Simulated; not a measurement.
**Angle-resolved view of trilayer T-SnSe2**

Wanted: the bands by layer, the work function or ionisation potential, and valence spectra of trilayer T-SnSe2.

Method: DFT, PBEsol, plane-wave PAW, default files, scalar-relativistic, in the first sound run; inputs show where later runs differ.

### 1. Starting point

Symmetry: P-3m1, No. 164, trigonal system. Conventional cell: a = 3.811 Å, b = 3.811 Å, c = 6.136 Å, α = 90.00°, β = 90.00°, γ = 120.00°. Nearest to Sn lie 6 Se at 2.68 Å. Nearest to Se lie 3 Sn at 2.68 Å. Farther neighbours and most contacts between anions are not listed.

### 2. The crystal that the slab is cut from

The crystal itself, as given and without relaxation, is the reference for what the surface changes.

Contents of input.yaml:

```yaml
crystal:
  lattice:
    - [3.811, 0.0, 0.0]
    - [-1.9055, 3.3004228138, 0.0]
    - [0.0, 0.0, 6.136]
  atoms:
    - { symbol: Sn, position: [0.0, 0.0, 0.0] }
    - { symbol: Se, position: [0.6666666667, 0.3333333333, 0.751] }
    - { symbol: Se, position: [0.3333333333, 0.6666666667, 0.249] }
kpoints:
  mp_grid: { grid: [12, 12, 6] }
scf:
  occupations: { method: fermi_dirac, width: 0.02 }
  n_extra_bands: 12
hamiltonian:
  xc: pbesol
  pseudopotentials: { kind: paw }
output:
  forces: true
  stress: true
  efg: { contact_densities: true }
  dos:
    projected: true
    de: 0.05
    e_range: [-30, 12]
    nscf_kmesh: { grid: [12, 12, 8] }
```

The run is started by

```sh
> dft run input.yaml --threads 4 --pin off --max-ram 12288MiB --backend cpu --events-out ev --progress --plain --runs-dir out
```

Numbers of over 12 decimals in the logs are rounded to 6 here.

The program printed:

```text
scf.n_extra_bands = 12 over 23 filled bands (N_el = 46.0): the run solves 35 bands
Sn: output.efg is read without spin–orbit coupling, which moves field gradients at and beside such atoms by some per cent and up to a factor of two; PAW files take it under magnetization.noncollinear and magnetization.spin_orbit
Engine: dft, aarch64-unknown-linux-gnu
Pseudopotentials: kind: paw
Pseudopotential: Sn, paw, valence charge 14, recommended cutoff 420 eV (normal), Sn.paw
Pseudopotential: Se, paw, valence charge 16, recommended cutoff 420 eV (normal), Se.paw
Functional definition: PBEsol
  exchange = pbesol_x
  correlation = pbesol_c
Crystal: 3 atoms, lattice volume = 77.178 Å³
Basis set: ecut = 420 eV, 1485 PW (Γ), exchange–correlation on 54×54×90 points (8 copies of the dense FFT grid, shifted against one another)
Bands: 35, of which v1, the nominal top of the filled ones, is band 23 counted from 1 (22 counted from 0)
Symmetry: 12 space group operations
Space group: P-3m1 (ITA 164), of the structure as read, at distance tolerance 4.3e-5 Å
k-points: 100 of 864
Non-local potential: Sn, projectors of the file, l = 0: 2, l = 1: 2, l = 2: 2, l = 3: 2
Non-local potential: Se, projectors of the file, l = 0: 2, l = 1: 2, l = 2: 3, l = 3: 1
PAW form: soft (Blöchl's): semilocal exchange-correlation on the pseudo side does not see the compensation charge
PAW frozen core: Sn, regenerated for the run's functional, and the local potential with it (the file was generated under x = pbe(κ = 0.804, μ = 0.219515), c = pbe(β = 0.066725))
PAW frozen core: Se, regenerated for the run's functional, and the local potential with it (the file was generated under x = pbe(κ = 0.804, μ = 0.219515), c = pbe(β = 0.066725))
PAW one-centre angular grid: Sn, 590 points (default); XC on 64 Gauss nodes
PAW one-centre angular grid: Se, 590 points (default); XC on 64 Gauss nodes
Initial density: superposition of atomic densities (neutral atoms: chi_scale 0, normalization atom), corrected by the library's trained network
Initial wavefunctions: pseudopotential atomic-orbital guess
Functional: x = pbesol(κ = 0.804, μ = 0.123457), c = pbesol(β = 0.046)
SCF iter   1: F=—  HF=-16799.187778 eV  |F-HF|=—  |Δ(HF+E_count)|=         —  Δρ=2.20e-3  dr2=3.57e-3  ethr=1.77e-3  ⟨swp⟩=6.2  Hψ=16000  notcnv=0  defer=166
preconditioner: auto → Resta (q_TF=auto, 2.503 Å⁻¹)  ε∞=2.2  [insulator: Δε(μ)=0.647 eV  Ē_g=19.853 eV  σ=0.020 eV  W_gap=1.00  n_scr=22 (ndim 8)  ℏωp=21.6 eV  f_vac=0.080  D(μ)=0.00/eV (n_scr^D=0)  ε∞_Penn≈2.2]
SCF iter   2: F=—  HF=-16799.184755 eV  |F-HF|=—  |Δ(HF+E_count)|=   3.02e-3  Δρ=1.12e-3  dr2=8.23e-4  ethr=7.76e-6  ⟨swp⟩=3.0  Hψ=7163  notcnv=0  defer=640
SCF iter   3: F=—  HF=-16799.184714 eV  |F-HF|=—  |Δ(HF+E_count)|=   4.09e-5  Δρ=3.32e-4  dr2=6.61e-5  ethr=1.79e-6  ⟨swp⟩=2.0  Hψ=4718  notcnv=0  defer=640
SCF iter   4: F=—  HF=-16799.184717 eV  |F-HF|=—  |Δ(HF+E_count)|=   2.74e-6  Δρ=1.29e-4  dr2=1.04e-5  ethr=1.44e-7  ⟨swp⟩=2.0  Hψ=4160  notcnv=0  defer=640
SCF iter   5: F=—  HF=-16799.184726 eV  |F-HF|=—  |Δ(HF+E_count)|=   9.23e-6  Δρ=2.19e-5  dr2=7.35e-7  ethr=2.26e-8  ⟨swp⟩=2.0  Hψ=3526  notcnv=0  defer=640
SCF iter   6: F=—  HF=-16799.184727 eV  |F-HF|=—  |Δ(HF+E_count)|=   3.62e-7  Δρ=8.58e-6  dr2=1.05e-7  ethr=2.17e-10  ⟨swp⟩=10.6  Hψ=19231  notcnv=0
SCF iter   7: F=-16799.184727 eV  HF=-16799.184727 eV  |F-HF|=1.53e-8  |Δ(HF+E_count)|=   7.55e-8  Δρ=2.58e-6  dr2=6.02e-9  ethr=2.17e-10  ⟨swp⟩=5.2  Hψ=11531  notcnv=0
SCF 1 converged in 7 iterations: F = -16799.184727 eV  dr2 = 6.02e-9
  greatest PAW one-centre occupation: 1.000 electrons in one spin orbital (limit 2), on the Se atom at site 2 (counted from 0), in its partial waves of l = 2
NSCF: frozen V_eff on 131 k-points
SCF converged after 7 iterations
Free energy (F): -16799.184727 eV
Harris-Foulkes:  -16799.184727 eV  (|F-HF|=1.53e-8)
Internal energy: -16799.184727 eV  (E = F + TS)
E sigma→0 (E₀):  -16799.184727 eV
Fermi energy:    8.356137 eV
--- Per-component energies (eV) ---
  E_band       = -864.130081
  E_kinetic    = 426.650553
  E_local      = -6108.113569  (includes V_loc(G=0)·N_el)
  E_nonlocal   = -1214.514530
  E_hartree    = 3125.455024
  E_xc         = -585.252284
  E_vxc        = -292.656071  (∫ρ·V_xc dr)
  E_paw        = -7805.515811  (= ΣΔE_a)
  E_vpaw       = 73.592963  (= ΣTr[D̂ρ^β])
  E_aug_tail   = -0.001230  (compensation charges beyond the density's cutoff)
  E_ewald      = -4640.194622
  E_core_change = 2.301741  (= ΣΔE_core)
  E_smearing   = -0.000000  (= −TS)
  E_closure    = 0.000000  (closes the sum)
  Σ components = -16799.184727   (vs F -16799.184727, Δ=0.00e0)
--- Forces (eV/Å), atoms counted from 1 ---
  atom   1  Sn     0.00000000    -0.00000000     0.00000000
  atom   2  Se    -0.00000000    -0.00000000    -0.60254674
  atom   3  Se     0.00000000     0.00000000     0.60254674
  max |Σ_I F_I| component: 1.11e-16 eV/Å
--- Stress (GPa, compression-positive) ---
        1.874439       0.000000      -0.000000
        0.000000       1.874439       0.000000
       -0.000000       0.000000       3.757572
  P = ⅓ Tr σ = 2.5022 GPa (25.022 kbar)
--- PAW observables at the nuclei: V_zz in 10²¹ V/m², potentials from the cell's mean, atoms counted from 1 ---
  atom   1  Sn V_zz =    +0.295979   η = 0.0000   by run symmetry: allowed
            electrostatic potential = -8170.445047 V   contact ρ = 1234538.363067 e/Å³
  atom   2  Se V_zz =    -9.951871   η = 0.0000   by run symmetry: allowed
            electrostatic potential = -4710.909273 V   contact ρ = 262406.852944 e/Å³
  atom   3  Se V_zz =    -9.951871   η = 0.0000   by run symmetry: allowed
            electrostatic potential = -4710.909273 V   contact ρ = 262406.852944 e/Å³
--- Band table (eV; the first three rows and the last of 100) ---
  k-point 0: bands = [... 19 lower, 7.2905, 7.6021, 7.6021, 7.9886, 8.9950, 10.8350, 12.5809, 12.5809, ... 8 higher]
  k-point 1: bands = [... 19 lower, 7.2614, 7.2948, 7.6469, 7.6469, 9.5441, 10.8411, 12.5097, 12.5097, ... 8 higher]
  k-point 2: bands = [... 19 lower, 7.2179, 7.2179, 7.7226, 7.7226, 10.1429, 10.8337, 12.3734, 12.3734, ... 8 higher]
  k-point 99: bands = [... 19 lower, 3.7372, 4.2368, 7.6196, 7.6196, 10.5108, 12.6531, 12.6531, 14.1685, ... 8 higher]
```

It took 9.3 s on 4 threads of Arm Neoverse V1, shared host; peak memory 0.68 GiB.

This step gave:

```yaml
free_energy: -16799.1847 eV
fermi_energy: 8.356 eV
symmetry_operations: 12
pressure: 2.502 GPa
gap_on_the_k_mesh: 0.6484 eV
zero_of_energy: valence-band maximum
share_of_occupied_states_in_no_projected_shell: 0.0048 of the occupied states in the window
```

Simulated valence spectra by photon energy, shown to 13 eV, since a deeper line would dwarf them at some energies; the 100 % can be that line's tail at the edge; this run's widths, added to any smearing of the DOS itself: Gaussian 0.3 eV, Lorentzian 0.05 eV plus 0.05 an eV of depth. Table of intensity by binding energy, zero at the valence-band maximum; values in % of the maximum within 13 eV:

```
binding energy (eV)  21.2 eV  150 eV  1486.7 eV  5950 eV  9251.7 eV
                 -1    0.794   0.813       1.39    0.679      0.514
                  0     17.8    14.0       18.2     8.45       5.72
                  1     70.2    56.1       72.1     35.1       24.4
                  2     35.7    30.0       39.2     21.2       15.6
                  3     44.4    38.0       50.1     28.5       21.3
                  4     26.5    23.7       31.8     18.9       14.6
                  5     7.84    8.85       11.5     7.80       6.54
                  6     7.31    21.9       21.9     21.9       21.7
                  7     9.52    28.9       29.2     30.7       31.1
                  8     1.79    5.92       6.91     6.42       6.36
                  9    0.444    2.97       4.07     3.27       3.11
                 10    0.235    4.66       5.66     4.98       4.79
                 11        -    15.9       15.4     16.2       16.0
                 12        -    99.2       85.9     99.2       99.2
```

Recipe: projected DOS times atomic cross section and asymmetry factor (linear light, 0° from the polarisation), occupied states only, Fermi edge at 300 K, a Lorentzian width of 0.05 eV growing by 0.05 eV per eV of binding energy, and a resolution of 0.3 eV. Curves are cut 10 eV under the photon energy, above any shell that the free atom's threshold puts out of reach, or at the lower edge of the window: 10.8 eV at 21.2 eV, 22.8 eV at 150 eV, 22.8 eV at 1486.7 eV, 22.8 eV at 5950 eV and 22.8 eV at 9251.7 eV. Matrix elements of the solid and inelastic losses aren't modelled, nor non-dipole terms, which matter above 3 keV.

Share of each shell in the spectrum's area (%), by photon energy:

```
shell  21.2 eV  150 eV  1486.7 eV  5950 eV  9251.7 eV
Sn 5s      0.0     7.7        2.0      7.5       11.1
Sn 5p      5.4     2.5        1.8      4.0        4.3
Sn 4d      0.0     8.2       72.1     41.1       27.9
Se 4s      0.0    44.0       10.2     31.6       42.8
Se 4p     94.6    37.7       13.8     15.8       13.9
```

Cross sections used, in Mb an electron:

```
shell  21.2 eV  150 eV  1486.7 eV  5950 eV  9251.7 eV
Sn 5s   0.0091   0.020     6.1e-4   4.4e-5     1.8e-5
Sn 5p     0.64  0.0077     3.7e-4   1.7e-5     5.4e-6
Sn 4d        -   0.036     0.0037   5.0e-5     1.0e-5
Se 4s        -   0.040     0.0011   6.6e-5     2.4e-5
Se 4p      2.0   0.021     6.9e-4   1.9e-5     4.9e-6
```

### 3. Relaxing the atoms

System of this step: SnSe2. The cell holds 9 atoms: 6 Se and 3 Sn. Cell: a = 3.811 Å, b = 3.811 Å, c = 30.328 Å, α = 90.0°, β = 90.0°, γ = 120.0°. It derives from SnSe2. How the cell was made: sheets cut from a layered crystal; 3 sheets. Regions: L1, 1 atom (1 Se); L2, 1 atom (1 Sn); L3, 1 atom (1 Se); mid, 1 atom (1 Sn); rest, 5 atoms (4 Se and 1 Sn). Vacuum lies along c.

The cut or typed positions aren't at rest, and spectra shift with geometry, so the relaxation comes first. A dispersion term is on, which sets the spacing of the sheets.

Contents of input.yaml:

```yaml
crystal:
  lattice:
    - [3.811, 0.0, 0.0]
    - [-1.9055, 3.300422814, 0.0]
    - [0.0, 0.0, 30.327728]
  atoms:
    - { symbol: Se, position: [0.333333333, 0.666666667, 0.752701554] }
    - { symbol: Sn, position: [0.0, 0.0, 0.702323102] }
    - { symbol: Se, position: [0.666666667, 0.333333333, 0.651944649] }
    - { symbol: Se, position: [0.333333333, 0.666666667, 0.550378452] }
    - { symbol: Sn, position: [0.0, 0.0, 0.5] }
    - { symbol: Se, position: [0.666666667, 0.333333333, 0.449621548] }
    - { symbol: Se, position: [0.333333333, 0.666666667, 0.348055351] }
    - { symbol: Sn, position: [0.0, 0.0, 0.297676898] }
    - { symbol: Se, position: [0.666666667, 0.333333333, 0.247298446] }
kpoints:
  mp_grid: { grid: [6, 6, 1] }
scf:
  occupations: { method: fermi_dirac, width: 0.02 }
  n_extra_bands: 9
hamiltonian:
  xc: pbesol
  pseudopotentials: { kind: paw }
  dispersion: d3bj
output:
  forces: true
  write_potential: true
  volumetric_format: []
relax:
  f_tol: 0.03
  max_steps: 45
```

The program printed:

```text
[...]
Crystal: 9 atoms, lattice volume = 381.459 Å³
Basis set: ecut = 420 eV, 7481 PW (Γ), exchange–correlation on 54×54×432 points (8 copies of the dense FFT grid, shifted against one another)
Bands: 78, of which v1, the nominal top of the filled ones, is band 69 counted from 1 (68 counted from 0)
Symmetry: 12 space group operations
[...]
k-points: 7 of 36
[...]
SCF iter   1: F=—  HF=-50400.053752 eV  |F-HF|=—  |Δ(HF+E_count)|=         —  Δρ=1.85e-3  dr2=1.88e-2  ethr=1.77e-3  ⟨swp⟩=8.0  Hψ=2152  notcnv=0
[...]
SCF iter   6: F=-50400.043320 eV  HF=-50400.043319 eV  |F-HF|=9.32e-7  |Δ(HF+E_count)|=   1.84e-5  Δρ=1.60e-5  dr2=1.01e-6  ethr=1.56e-8  ⟨swp⟩=11.9  Hψ=4930  notcnv=0
SCF 1 converged in 6 iterations: F = -50400.043320 eV  dr2 = 1.01e-6
[...]
relax step   1: F+E_penalty+E_count = -50400.04332000 eV  Δ(F+E_penalty+E_count) = +0.000e0 eV  max|allowed force component| = 6.298e-1 eV/Å  Δτ_max = 0.0000 Å  (6 SCF iters, dr2 threshold 2.25e-5 eV, accepted)
[...]
iter 1 solved again at ethr=7.76e-5 eV; its pass at ethr=3.10e-3 eV (dr2=1.07e-1 eV) is discarded
[...]
SCF iter   6: F=-50399.948619 eV  HF=-50399.948633 eV  |F-HF|=1.48e-5  |Δ(HF+E_count)|=   1.55e-5  Δρ=2.78e-5  dr2=1.79e-5  ethr=1.80e-8  ⟨swp⟩=12.6  Hψ=5464  notcnv=0
SCF 2 converged in 6 iterations: F = -50399.948619 eV  dr2 = 1.79e-5
[...]
relax step   2: F+E_penalty+E_count = -50399.94861862 eV  Δ(F+E_penalty+E_count) = +9.470e-2 eV  max|allowed force component| = 8.233e-1 eV/Å  Δτ_max = 0.1945 Å  (6 SCF iters, dr2 threshold 2.48e-5 eV, rejected (line search))
SCF iter   1: F=—  HF=-50400.166075 eV  |F-HF|=—  |Δ(HF+E_count)|=         —  Δρ=3.12e-3  dr2=3.67e-2  ethr=2.60e-4  ⟨swp⟩=5.0  Hψ=1246  notcnv=0  defer=22
[...]
SCF iter   8: F=-50400.153804 eV  HF=-50400.153804 eV  |F-HF|=4.42e-8  |Δ(HF+E_count)|=   1.66e-7  Δρ=1.80e-6  dr2=5.82e-8  ethr=7.25e-11  ⟨swp⟩=9.9  Hψ=3669  notcnv=0
SCF 3 converged in 8 iterations: F = -50400.153804 eV  dr2 = 5.82e-8
relax step   3: F+E_penalty+E_count = -50400.15380401 eV  Δ(F+E_penalty+E_count) = -1.105e-1 eV  max|allowed force component| = 6.624e-2 eV/Å  Δτ_max = 0.0936 Å  (8 SCF iters, accepted)
[...]
relax step   4: F+E_penalty+E_count = -50400.18213940 eV  Δ(F+E_penalty+E_count) = -2.834e-2 eV  max|allowed force component| = 4.773e-2 eV/Å  Δτ_max = 0.0974 Å  (7 SCF iters, accepted)
[...]
relax step   5: F+E_penalty+E_count = -50400.21383742 eV  Δ(F+E_penalty+E_count) = -3.170e-2 eV  max|allowed force component| = 3.497e-2 eV/Å  Δτ_max = 0.1461 Å  (8 SCF iters, accepted)
[...]
relax step   6: F+E_penalty+E_count = -50400.22601382 eV  Δ(F+E_penalty+E_count) = -1.218e-2 eV  max|allowed force component| = 2.371e-2 eV/Å  Δτ_max = 0.1950 Å  (8 SCF iters, accepted)
SCF iter   1: F=—  HF=-50400.228254 eV  |F-HF|=—  |Δ(HF+E_count)|=         —  Δρ=1.64e-3  dr2=5.95e-3  ethr=4.25e-5  ⟨swp⟩=5.9  Hψ=1296  notcnv=0  defer=24
[...]
SCF iter   7: F=-50400.227064 eV  HF=-50400.227064 eV  |F-HF|=5.24e-9  |Δ(HF+E_count)|=   1.36e-7  Δρ=2.44e-6  dr2=3.68e-8  ethr=7.25e-11  ⟨swp⟩=10.1  Hψ=4536  notcnv=0
SCF 7 converged in 7 iterations: F = -50400.227064 eV  dr2 = 3.68e-8
relax step   7: F+E_penalty+E_count = -50400.22706406 eV  Δ(F+E_penalty+E_count) = -1.050e-3 eV  max|allowed force component| = 2.438e-3 eV/Å  Δτ_max = 0.0390 Å  (7 SCF iters, accepted)
NSCF: frozen V_eff on 7 k-points
the band table was solved once a step of the walk had ended and its energy, with any forces and stress, was formed, with the checks that follow a solve (2505 applications of the Hamiltonian). They found nothing against the state; the energy, forces and stress were not computed again (output.eigenvalues in the input reference)
WARN: The output density's exchange-correlation potential varies sharply where the density is thin. Do not read a vacuum level from v_tot or v_xc, or from such a field of the output density. On a cell that repeats whose density bears no net charge and no dipole along the vacuum's axis use v_es (v_loc + v_h of the components); under efield.dipole_correction with no amplitude use v_es + v_field, which holds any externa [...]
SCF converged after 7 iterations
Free energy (F): -50400.227064 eV
[...]
Internal energy: -50400.227064 eV  (E = F + TS)
E sigma→0 (E₀):  -50400.227064 eV
Entropy (-TS):   -0.000000 eV (-0.000 meV/atom)
Fermi energy:    2.982738 eV
[...]
--- Forces (eV/Å), atoms counted from 1 ---
  atom   1  Se     0.00000000     0.00000000    -0.00109391
  atom   2  Sn     0.00000000     0.00000000    -0.00134084
  atom   3  Se     0.00000000     0.00000000     0.00243784
  atom   4  Se     0.00000000    -0.00000000    -0.00231505
  atom   5  Sn     0.00000000     0.00000000     0.00000000
  atom   6  Se     0.00000000     0.00000000     0.00231505
  atom   7  Se    -0.00000000     0.00000000    -0.00243784
  atom   8  Sn     0.00000000    -0.00000000     0.00134084
  atom   9  Se    -0.00000000     0.00000000     0.00109391
  max |Σ_I F_I| component: 4.05e-18 eV/Å
--- Band table (eV; the first three rows and the last of 7) ---
  k-point 0: bands = [... 65 lower, 2.3379, 2.3379, 2.4309, 2.4309, 3.6829, 4.3980, 5.0220, 5.4355, ... 5 higher]
  k-point 1: bands = [... 65 lower, 2.1280, 2.4011, 2.5732, 2.6793, 4.3491, 4.7019, 5.0046, 6.1696, ... 5 higher]
  k-point 2: bands = [... 65 lower, 1.8172, 2.1822, 2.1915, 2.4512, 3.4299, 3.8964, 4.1639, 6.4445, ... 5 higher]
  k-point 6: bands = [... 65 lower, 1.5587, 1.5587, 2.2801, 2.2801, 3.4963, 4.2265, 4.9522, 7.1273, ... 5 higher]
--- Relaxed structure (7 steps of the walk, 6 accepted, 0 SCFs on fresh bases) ---
  F+E_penalty+E_count = -50400.22706406 eV   max|allowed force component| = 2.438e-3 eV/Å
  atoms:
    - { symbol: Se, position: [0.333333, 0.666667, 0.740054] }
    - { symbol: Sn, position: [0, 0, 0.688090] }
    - { symbol: Se, position: [0.666667, 0.333333, 0.635965] }
    - { symbol: Se, position: [0.333333, 0.666667, 0.551991] }
    - { symbol: Sn, position: [0, 0, 0.500000] }
    - { symbol: Se, position: [0.666667, 0.333333, 0.448009] }
    - { symbol: Se, position: [0.333333, 0.666667, 0.364035] }
    - { symbol: Sn, position: [0, 0, 0.311910] }
    - { symbol: Se, position: [0.666667, 0.333333, 0.259946] }
```

Run time: 21 s. Hardware: 4 threads; peak memory 1.1 GiB.

Relaxation path:

```
step  energy less that of the first step (eV)  largest force component (eV/Å)
   1                                   0.0000                          0.6298
   2                                   0.0947                          0.8233
   3                                  -0.1105                          0.0662
   4                                  -0.1388                          0.0477
   5                                  -0.1705                          0.0350
   6                                  -0.1827                          0.0237
   7                                  -0.1837                          0.0024
```

Relaxation step 2 was tried and not accepted.

Forces are held to the 12 operations that the run works with; a distortion that breaks them can't arise in this run.

The atoms that moved most (Å):

```
atom     dx     dy      dz  length
 Se3  0.000  0.000  -0.485   0.485
 Se7  0.000  0.000   0.485   0.485
 Sn8  0.000  0.000   0.432   0.432
 Sn2  0.000  0.000  -0.432   0.432
 Se1  0.000  0.000  -0.384   0.384
 Se9  0.000  0.000   0.384   0.384
 Se6  0.000  0.000  -0.049   0.049
 Se4  0.000  0.000   0.049   0.049
```

This step gave:

- free energy: -50400.2271 eV
- Fermi energy: 2.983 eV
- gap on the k-mesh: 0.5963 eV
- ionisation potential, upper face: 5.790 eV
- upper vacuum level less the lowest empty level (Kohn–Sham affinity): 5.194 eV
- ionisation potential, lower face: 5.790 eV

The relaxation ends 20 meV an atom lower, with a largest force component of 0.0024 eV/Å.

(Part 1 of 4 ends here.)

[Logs are printed without paths, hosts, clocks, repeated set-up lines and the standing remarks that a program may print on its own settings, such as how far it seeks lower states.]

[Hosts, paths, dates, database ids (printed as entryN), source tags and the programs' standing remarks are cut or masked in the printed files.]

[Maps of the electrostatic potential energy from the program leave out the sawtooth potential of an applied field or a dipole correction, so their vacuum need not be flat; work functions include it.]
